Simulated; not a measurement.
# Angle-resolved view of bilayer T-CdI2, part 2 of 3

Aim: the bands that angle-resolved photoemission would see on bilayer T-CdI2, and the vacuum level. Spin–orbit coupling is left out of the bands unless a step names it.

DFT, PBEsol, plane-wave PAW, default files, scalar-relativistic.

So far, gap on the k-mesh (eV): step 2 (relaxing the atoms) 2.40.

### Step 3. Bands by layer

The main run: bands along the zone's path, each state's share in the top and middle regions, the DOS and the planar potential.

Input file input.yaml:

```yaml
crystal:
  lattice:
    - [4.2440000002, 0.0, 0.0]
    - [-2.1220000001, 3.6754118138, 0.0]
    - [0.0, 0.0, 25.2775256]
  atoms:
    - { symbol: I, position: [0.3333333333, 0.6666666667, 0.6943067769] }
    - { symbol: Cd, position: [0.0, 0.0, 0.6278310515] }
    - { symbol: I, position: [0.6666666667, 0.3333333333, 0.5614941576] }
    - { symbol: I, position: [0.3333333333, 0.6666666667, 0.4385058424] }
    - { symbol: Cd, position: [0.0, 0.0, 0.3721689485] }
    - { symbol: I, position: [0.6666666667, 0.3333333333, 0.3056932231] }
kpoints:
  mp_grid: { grid: [6, 6, 1] }
scf:
  occupations: { method: fermi_dirac, width: 0.02 }
  n_extra_bands: 12
hamiltonian:
  xc: pbesol
  pseudopotentials: { kind: paw }
output:
  forces: true
  write_potential: true
  volumetric_format: []
  dos:
    projected: true
    de: 0.05
    e_range: [-30, 12]
    method: { smearing: { sigma: 0.12, scheme: gaussian } }
  eigenstates:
    kpoints:
      - [0.33333333, 0.33333333, 0.0]
      - [0.31666667, 0.31666667, 0.0]
      - [0.3, 0.3, 0.0]
      - [0.28333333, 0.28333333, 0.0]
      - [0.26666667, 0.26666667, 0.0]
      - [0.25, 0.25, 0.0]
      # [... 40 more points ...]
      - [0.36666667, 0.26666667, 0.0]
      - [0.35, 0.3, 0.0]
    e_range: [-8.0, 6.0]
    unfold:
      supercell_matrix: [[1, 0, 0], [0, 1, 0], [0, 0, 1]]
      layers:
        axis: 3
        edges: [0.14745, 0.405337, 0.405437, 0.594562, 0.594662, 0.85255]
```

Command:

```
$ dft run input.yaml --threads 4 --pin off --max-ram 11264MiB --backend cpu --events-out ev --progress --plain --runs-dir out
```

Numbers of over 12 decimals in the logs are rounded to 6 here.

The program printed:

```text
[...]
Crystal: 6 atoms, lattice volume = 394.290 Å³
Basis set: ecut = 420 eV, 7675 PW (Γ), exchange–correlation on 60×60×360 points (8 copies of the dense FFT grid, shifted against one another)
Bands: 66, of which v1, the nominal top of the filled ones, is band 54 counted from 1 (53 counted from 0)
Symmetry: 12 space group operations
[...]
k-points: 7 of 36
[...]
SCF iter   1: F=—  HF=-46100.598424 eV  |F-HF|=—  |Δ(HF+E_count)|=         —  Δρ=2.39e-3  dr2=2.43e-2  ethr=1.77e-3  ⟨swp⟩=13.6  Hψ=2385  notcnv=0  defer=2
[...]
SCF iter   8: F=-46100.591781 eV  HF=-46100.591781 eV  |F-HF|=4.44e-9  |Δ(HF+E_count)|=   2.26e-7  Δρ=9.16e-7  dr2=5.98e-9  ethr=8.46e-11  ⟨swp⟩=12.0  Hψ=3068  notcnv=0
SCF 1 converged in 8 iterations: F = -46100.591781 eV  dr2 = 5.98e-9
[...]
NSCF: frozen V_eff on 48 k-points
SCF converged after 8 iterations
an eigenvalue changed by more than its tolerance at an iteration that met the thresholds in force, so the SCF went on 1 time: the last check found none over its tolerance
Free energy (F): -46100.591781 eV
[...]
Internal energy: -46100.591781 eV  (E = F + TS)
E sigma→0 (E₀):  -46100.591781 eV
Fermi energy:    1.658430 eV
[...]
--- Forces (eV/Å), atoms counted from 1 ---
  atom   1  I      0.00000000    -0.00000000     0.06495135
  atom   2  Cd     0.00000000     0.00000000     0.03095193
  atom   3  I     -0.00000000     0.00000000     0.04780248
  atom   4  I      0.00000000    -0.00000000    -0.04780248
  atom   5  Cd    -0.00000000    -0.00000000    -0.03095193
  atom   6  I      0.00000000     0.00000000    -0.06495135
  max |Σ_I F_I| component: 2.31e-18 eV/Å
--- Band table (eV; the first three rows and the last of 7) ---
  k-point 0: bands = [... 50 lower, 0.3124, 0.3124, 0.4241, 0.4241, 3.1039, 3.7815, 4.7451, 4.7972, ... 8 higher]
  k-point 1: bands = [... 50 lower, -0.2420, 0.2749, 0.3113, 0.4479, 3.7286, 3.9330, 5.4267, 5.5743, ... 8 higher]
  k-point 2: bands = [... 50 lower, -0.2215, 0.1254, 0.1912, 0.3704, 3.1334, 3.4935, 5.5053, 5.5895, ... 8 higher]
  k-point 6: bands = [... 50 lower, -0.4831, -0.4831, 0.1357, 0.1357, 3.3005, 3.8761, 6.2874, 6.2874, ... 8 higher]
```

Run time: 18 s. Hardware: 4 threads of Arm Neoverse V1, shared host; peak memory 1.2 GiB.

In the SCF lines HF is the Harris–Foulkes energy and dr2 the Hartree energy of the density residual, in eV; the loop may stop once dr2 is under the threshold and the program's other checks hold. Hψ counts applications of the Hamiltonian.

Numbers from this step:

* free energy: -46100.5918 eV
* zero of energy: valence-band maximum
* share of occupied states in no projected shell: 0.0097 of the occupied states in the window

A(k,E), total over k along the path and E. Zero: valence-band maximum.

Values in eV⁻¹, 12 rows by 16 columns, each cell a mean:
```
2.8 2.7 3.5 3.7 3.5 4.1 4.8 4.5 4.2 3.9 3.3 3.3 3.3 3.5 3.5 2.9
0.5 0.8 0.9 1.4 2.7 2.3 0.7 1.3 2.4 1.8 1.7 1.7 1.8 1.7 0.8 0.4
0.3 0.2 0.2 0.5 0.7 0.9 1.7 1.4 0.6 0.5 0.2 0.2 0.2 0.1 0.2 0.3
1.4 1.5 1.5 1.4 1.2 1.4 1.5 1.5 1.3 1.4 1.6 1.5 1.3 1.5 1.6 1.5
0.1 0.1 0.1 0.1 0.1 0.1 0.2 0.2 0.1 0.1 0.2 0.3 0.5 0.2 0.1 0.1
0.2 0.2 0.2 0.3 0.3 0.4 0.6 0.5 0.4 0.4 0.3 0.2 0.2 0.2 0.2 0.2
2.6 2.6 2.9 3.8 4.6 6.4 7.0 6.9 5.6 3.9 3.4 3.3 3.3 3.3 3.0 2.7
1.9 2.7 3.3 3.3 3.6 1.8 1.1 1.2 2.6 3.6 3.4 3.2 3.3 3.2 2.4 1.9
4.0 3.3 2.4 1.4 0.5 0.6 0.7 0.6 0.5 1.0 1.8 1.7 1.4 1.8 3.0 4.0
1.7 1.7 1.7 1.6 1.5 1.2 1.1 1.2 1.4 1.6 1.7 1.9 2.1 2.0 1.8 1.7
0.1 0.1 0.1 0.1 0.1 0.1 0.1 0.1 0.1 0.1 0.1 0.1 0.2 0.2 0.2 0.1
0.0 0.0 0.0 0.0 0.0 0.0 0.0 0.0 0.0 0.0 0.0 0.0 0.0 0.0 0.0 0.0
```
Columns: k along the path (Å⁻¹) from 0 to 2.34; rows upwards: E (eV) from -6.49 to 6.79.

A(k,E), top over k along the path and E. Zero: valence-band maximum.

Values in eV⁻¹, 12 rows by 16 columns, each cell a mean:
```
1.02 0.98 1.17 1.21 1.14 1.36 1.63 1.53 1.40 1.33 1.17 1.16 1.15 1.21 1.17 1.04
0.18 0.28 0.32 0.50 0.93 0.75 0.22 0.43 0.78 0.57 0.53 0.52 0.52 0.52 0.27 0.16
0.11 0.08 0.08 0.15 0.23 0.29 0.52 0.42 0.22 0.17 0.07 0.06 0.06 0.05 0.05 0.10
0.49 0.52 0.52 0.47 0.41 0.48 0.54 0.51 0.45 0.47 0.55 0.51 0.45 0.54 0.55 0.49
0.03 0.03 0.03 0.03 0.03 0.04 0.06 0.05 0.03 0.04 0.05 0.11 0.18 0.08 0.04 0.03
0.05 0.05 0.06 0.08 0.10 0.13 0.18 0.15 0.12 0.10 0.08 0.07 0.07 0.06 0.05 0.05
0.80 0.77 0.85 1.15 1.34 1.88 1.99 1.98 1.64 1.16 1.01 1.00 0.99 0.98 0.90 0.82
0.59 0.85 1.05 1.06 1.08 0.51 0.33 0.37 0.77 1.13 1.03 0.99 1.00 0.98 0.78 0.59
1.22 0.99 0.70 0.36 0.14 0.21 0.24 0.23 0.17 0.26 0.53 0.53 0.45 0.54 0.90 1.20
0.56 0.56 0.56 0.54 0.49 0.41 0.37 0.39 0.45 0.52 0.56 0.60 0.67 0.64 0.58 0.56
0.04 0.04 0.03 0.02 0.02 0.02 0.02 0.02 0.02 0.02 0.03 0.05 0.06 0.06 0.05 0.04
0.01 0.01 0.01 0.01 0.01 0.01 0.01 0.01 0.01 0.01 0.01 0.01 0.01 0.01 0.01 0.01
```
Columns: k along the path (Å⁻¹) from 0 to 2.34; rows upwards: E (eV) from -6.49 to 6.79.

A(k,E), middle over k along the path and E. Zero: valence-band maximum.

Values in eV⁻¹, 12 rows by 16 columns, each cell a mean:
```
0.72 0.78 1.11 1.09 0.71 0.76 0.88 0.84 0.82 0.84 0.84 0.97 1.00 1.08 1.19 0.76
0.14 0.22 0.26 0.38 0.82 0.67 0.16 0.37 0.74 0.61 0.66 0.70 0.72 0.68 0.29 0.13
0.09 0.07 0.08 0.14 0.21 0.32 0.68 0.52 0.20 0.14 0.07 0.07 0.08 0.05 0.05 0.09
0.46 0.49 0.48 0.43 0.38 0.45 0.47 0.46 0.42 0.43 0.48 0.43 0.38 0.47 0.51 0.47
0.03 0.03 0.03 0.03 0.04 0.05 0.07 0.05 0.04 0.04 0.05 0.11 0.16 0.08 0.04 0.03
0.06 0.07 0.08 0.11 0.14 0.19 0.25 0.22 0.19 0.15 0.12 0.10 0.09 0.08 0.07 0.06
1.02 1.03 1.20 1.54 1.91 2.67 3.01 2.91 2.30 1.60 1.35 1.32 1.30 1.29 1.15 1.03
0.69 1.00 1.19 1.20 1.41 0.74 0.39 0.49 1.06 1.39 1.30 1.26 1.27 1.21 0.87 0.69
1.58 1.28 0.98 0.69 0.18 0.17 0.17 0.17 0.16 0.44 0.73 0.67 0.54 0.68 1.23 1.57
0.60 0.61 0.59 0.54 0.49 0.42 0.39 0.40 0.45 0.52 0.57 0.68 0.78 0.73 0.64 0.60
0.05 0.05 0.04 0.03 0.02 0.02 0.02 0.02 0.02 0.02 0.03 0.05 0.07 0.06 0.05 0.05
0.01 0.01 0.01 0.01 0.01 0.01 0.01 0.01 0.01 0.01 0.01 0.01 0.01 0.01 0.01 0.01
```
Columns: k along the path (Å⁻¹) from 0 to 2.34; rows upwards: E (eV) from -6.49 to 6.79.

Peaks of A(k,E) at the labelled points: for each region the eleven nearest the zero at most, each over 6 % of that point's highest, and the highest may be left out; weight and spread sum the levels within three half widths or 0.3 eV, so near peaks share levels. Peaks of the spectral function, the first 40 of 93 rows:

```csv
point,weight on,E (eV),A (1/eV),weight near the peak,rms spread of levels (eV)
K,total,-3.93,4.559,2,0.067
K,total,-3.85,4.571,2,0.067
K,total,-2.73,7.029,2,0
K,total,-2.31,10.2,3,0.008
K,total,-2.01,4.324,2,0.149
K,total,-0.93,6.638,2,0
K,total,-0.31,6.581,2,0
K,total,2.85,3.305,1,0
K,total,3.43,3.306,1,0
K,total,5.83,6.422,2,0
K,total,6.67,6.443,2,0
K,top,-3.83,1.541,0.661,0.067
K,top,-2.73,1.842,0.509,0
K,top,-2.31,3.427,1.024,0.008
K,top,-2.01,1.227,0.558,0.149
K,top,-0.93,2.305,0.699,0
K,top,-0.31,1.84,0.555,0
K,top,2.85,1.094,0.33,0
K,top,3.43,1.16,0.352,0
K,top,5.83,2.305,0.717,0
K,top,6.67,2.443,0.759,0
K,middle,-3.93,1.627,0.677,0.066
K,middle,-2.73,3.342,0.981,0
K,middle,-2.31,3.341,0.951,0.009
K,middle,-2.01,1.868,0.883,0.149
K,middle,-0.93,2.026,0.6,0
K,middle,-0.31,2.897,0.889,0
K,middle,2.85,1.116,0.339,0
K,middle,3.43,0.984,0.296,0
K,middle,5.83,1.805,0.563,0
K,middle,6.67,1.541,0.477,0
Γ,total,-3.71,3.311,1,0
Γ,total,-3.15,3.312,1,0
Γ,total,-1.29,3.494,1,0
Γ,total,-0.35,13.47,7,0.135
Γ,total,-0.11,11.48,7,0.141
Γ,total,2.65,3.319,1,0
Γ,total,3.33,3.366,1,0
Γ,total,4.33,6.064,2,0.026
Γ,total,6.05,12.42,6,0.106
```

The DOS has structure finer than the step of the table below, so its rows give means over 1 eV, whole bins alone (the curve runs from -14.0 to 6.99 eV). Peaks (eV: height): total -11.5: 20.7, -7.3: 56.9, -0.3: 12.2, 6.7: 10.7; I 5p -1.9: 6.94, -1.4: 7.28, -0.7: 9.86, -0.3: 11.8; Cd 4d -7.3: 55.5; I 5s -11.5: 19.7; Cd 5s -11.9: 0.395, -3.9: 2.64, 3.0: 2.56, 3.4: 2.41.

* holds the states left over by the projection beside any projected weight of its own. Table of DOS by E, zero at the valence-band maximum; means over each step; values in states/eV/cell:

```csv
E (eV),total,I 5p,Cd 4d,I 5s,Cd 5s,Cd 5p*
-13,3.1e-4,0,0,2.6e-4,5.1e-5,0
-12,4.81,0.0400,0.0916,4.43,0.233,0.00710
-11,3.19,0.0153,0.107,3.05,0.0198,0.00595
-10,0,0,0,0,0,0
-9,0,0,0,0,0,0
-8,3.85,0.103,3.72,0.0152,0.00165,0.00389
-7,16.2,0.261,15.7,0.171,0.00967,0.0113
-6,0,0,0,0,0,0
-5,0,0,0,0,0,0
-4,3.32,2.01,0.0452,0.119,1.12,0.0204
-3,2.92,2.55,0.0286,0.0678,0.205,0.0761
-2,5.39,5.08,0.0494,0.0222,0.0478,0.187
-1,7.24,6.92,0.113,0.0158,0.0246,0.172
0,5.13,4.95,0.126,0.00317,0.00962,0.0366
1,0,0,0,0,0,0
2,0.190,0.0658,3.2e-4,0.00252,0.104,0.0179
3,3.56,1.33,0.00343,0.0695,1.79,0.368
4,0.354,0.0947,1.8e-4,0.00944,0.125,0.125
5,1.98,0.0537,2.2e-4,0.00596,0.0513,1.86
6,7.06,0.166,0.00120,0.00643,0.0577,6.82
```

This run's widths, added to any smearing of the DOS itself: Gaussian 0.1 eV, Lorentzian 0.2 eV plus 0.03 an eV of depth. The intensity by binding energy, zero at the valence-band maximum; values in % of the maximum within 13 eV:

```csv
binding energy (eV),21.2 eV,100 eV,1486.7 eV,2984.3 eV,5950 eV
-1,2.60,0.218,0.448,0.801,1.63
0,57.3,2.86,8.17,15.8,33.2
1,72.5,3.67,9.83,19.1,40.3
2,60.2,2.93,8.34,16.4,34.8
3,31.9,2.01,4.90,9.52,20.4
4,24.2,2.97,4.95,9.58,21.6
5,2.17,1.19,1.32,1.65,2.52
6,2.05,3.12,3.17,3.34,3.82
7,16.8,37.5,37.5,37.7,38.3
8,7.04,15.1,15.1,15.3,15.8
9,1.17,2.46,2.42,2.72,3.73
10,0.521,1.61,1.45,2.22,4.80
11,-,6.17,4.86,10.3,28.9
12,-,8.74,7.18,15.9,45.7
13,-,1.14,0.961,1.94,5.26
14,-,-,-,-,-
```

Maxima picked by a test of local sharpness, so broad peaks and shoulders can be missing; peaks within 0.45 eV of a curve's cut are left out. Valence peaks, by row:

```csv
photon energy (eV),binding energy (eV),height (% of the maximum within 13 eV),main shell,its share (%)
21.2,7.389,44.71,Cd 4d,88.31
21.2,3.789,32.6,I 5p,98.94
21.2,1.889,63.93,I 5p,99.48
21.2,1.389,71.22,I 5p,99.52
21.2,0.6895,95.2,I 5p,99.5
21.2,0.2895,100,I 5p,99.52
100,11.49,19.97,I 5s,93.22
100,7.389,100,Cd 4d,99.12
100,0.6895,4.8,I 5p,80.22
100,0.2895,4.938,I 5p,77.74
1487,11.54,15.62,I 5s,91.2
1487,7.389,100,Cd 4d,98.79
1487,3.789,6.453,I 5p,65.83
1487,1.389,9.639,I 5p,94.5
1487,0.6895,13.09,I 5p,92.66
1487,0.2895,14.15,I 5p,92.22
2984,11.54,34.55,I 5s,95.35
2984,7.389,100,Cd 4d,97.42
2984,3.789,12.73,I 5p,67.19
2984,1.389,18.95,I 5p,96.37
2984,0.6895,25.39,I 5p,95.74
2984,0.2895,27.44,I 5p,95.74
5950,11.54,98.91,I 5s,97.68
5950,7.389,100,Cd 4d,93.51
5950,3.789,29.11,I 5p,63.1
5950,1.389,40.29,I 5p,97.12
5950,0.6895,53.5,I 5p,97.29
5950,0.2895,57.78,I 5p,97.6
```

From the valence-band maximum. The planar mean, electrostatic potential by z:

z (Å), planar mean, electrostatic potential (eV) and a bar from the least value:
```
        0       6.29 ##############################
        1       6.29 ##############################
        2       6.29 ##############################
        3       6.29 ##############################
        4       6.29 ##############################
        5       6.27 ##############################
        6       5.98 #############################
        7       1.22 #############
        8      -0.61 ######
        9      -1.80 ##
       10      -1.47 ###
       11      -0.10 ########
       12       2.73 ##################
       13       4.59 ########################
       14       0.03 #########
       15      -1.46 ###
       16      -2.47 
       17      -1.33 ####
       18       0.02 #########
       19       5.57 ############################
       20       6.25 ##############################
       21       6.29 ##############################
       22       6.29 ##############################
       23       6.29 ##############################
       24       6.29 ##############################
       25       6.29 ##############################
```

Sums over each group's atoms; left-over states aren't shared out by site. Site centres, by row:

```csv
group,element,shell,occupied states,centre of occupied part (eV),centre up to the window's top (eV)
layer 1,I,5s,1.973,-11.22,-11.04
layer 1,I,5p,5.485,-1.605,-1.201
layer 2,Cd,5s,0.8369,-4.876,-0.3158
layer 2,Cd,4d,9.991,-7.308,-7.304
layer 3,I,5s,1.974,-11.25,-11.08
layer 3,I,5p,5.479,-1.689,-1.286
other layers,I,5s,3.947,-11.24,-11.06
other layers,I,5p,10.96,-1.647,-1.244
other layers,Cd,5s,0.8369,-4.876,-0.3158
other layers,Cd,4d,9.991,-7.308,-7.304
```

The spectra weight each projected shell by its atomic cross section (Dirac–Hartree–Slater) and angular factor, for linear light with the analyser at 0° from the polarisation. Broadening, on top of any smearing of the DOS itself: a Gaussian of 0.1 eV and a Lorentzian of 0.2 eV plus 0.03 times the binding energy (full widths), Fermi edge at 300 K. Each atom is damped by exp[−depth/(λ cos θ)], θ = 60° from the normal, λ from the universal curve. Curves are cut 10 eV under the photon energy, above any shell that the free atom's threshold puts out of reach, or at the lower edge of the window: 10.4 eV at 21.2 eV, 14 eV at 100 eV, 14 eV at 1486.7 eV, 14 eV at 2984.3 eV and 14 eV at 5950 eV. A star in tables and legends marks shells that hold the states left over by the projection (1.0 % of the filled ones), a stand-in for orbitals that the files don't project on. Dipole terms alone, which is rough above 3 keV; no background, satellites or final-state effects.

How the area divides among the shells (%):

```csv
shell,21.2 eV,100 eV,1486.7 eV,2984.3 eV,5950 eV
I 5s,0.0,18.0,12.1,19.9,32.6
I 5p,88.1,8.5,24.3,34.6,41.3
Cd 5s,0.0,1.4,1.0,1.6,2.5
Cd 4d,11.7,72.1,62.5,43.7,23.4
```

Cross sections used, in Mb an electron:

```csv
shell,21.2 eV,100 eV,1486.7 eV,2984.3 eV,5950 eV
I 5s,-,0.046,9.6e-4,2.7e-4,7.1e-5
I 5p,1.9,0.024,7.5e-4,1.9e-4,3.8e-5
Cd 5s,0.0084,0.020,3.6e-4,1.0e-4,2.6e-5
Cd 4d,0.96,0.086,0.0026,3.3e-4,3.2e-5
```

Regions along c: top from 15.0 to 21.6 Å, middle from 10.2 to 15.0 Å.

States with weight above 0.08 nearest the zero at K of the zone, within the window kept, -4.1 to 6.8 eV (levels that the program groups as degenerate share a row):

```csv
E (eV),"weight, total","weight, top","weight, middle"
-3.95,1.00,0.31,0.39
-3.82,1.00,0.35,0.29
-2.73,2.00,0.51,0.98
-2.32,2.00,0.73,0.53
-2.30,1.00,0.29,0.42
-2.00,1.00,0.27,0.47
-0.93,2.00,0.70,0.60
-0.31,2.00,0.56,0.89
2.85,1.00,0.33,0.34
3.43,1.00,0.35,0.30
```

States with weight above 0.08 nearest the zero at Γ of the zone, within the window kept, -4.1 to 6.8 eV (levels that the program groups as degenerate share a row):

```csv
E (eV),"weight, total","weight, top","weight, middle"
-3.71,1.00,0.30,0.39
-3.16,1.00,0.39,0.22
-1.29,1.00,0.33,0.33
-0.49,2.00,0.32,1.35
-0.35,2.00,0.64,0.72
-0.35,1.00,0.30,0.39
-0.14,2.00,0.79,0.41
-0.02,2.00,0.49,1.02
2.66,1.00,0.34,0.33
3.33,1.00,0.37,0.26
```

States with weight above 0.08 nearest the zero at M of the zone, within the window kept, -4.1 to 6.8 eV (levels that the program groups as degenerate share a row):

```csv
E (eV),"weight, total","weight, top","weight, middle"
-1.92,1.00,0.30,0.40
-1.61,1.00,0.24,0.51
-1.42,1.00,0.33,0.35
-1.35,1.00,0.35,0.30
-0.60,1.00,0.30,0.40
-0.41,1.00,0.33,0.34
-0.40,1.00,0.32,0.36
-0.13,1.00,0.25,0.49
2.40,1.00,0.34,0.32
2.58,1.00,0.36,0.28
```

The largest force component on a free atom is 0.065 eV/Å. The relaxation held a dispersion term that this run leaves out, so the two needn't agree; the term doesn't enter the levels.

(Continued in part 3 of 3.)

[Logs are printed without paths, hosts, clocks, repeated set-up lines and the standing remarks that a program may print on its own settings, such as how far it seeks lower states.]

[Hosts, paths, dates, database ids (printed as entryN), source tags and the programs' standing remarks are cut or masked in the printed files.]

[Maps of the electrostatic potential energy from the program leave out the sawtooth potential of an applied field or a dipole correction, so their vacuum need not be flat; work functions include it.]
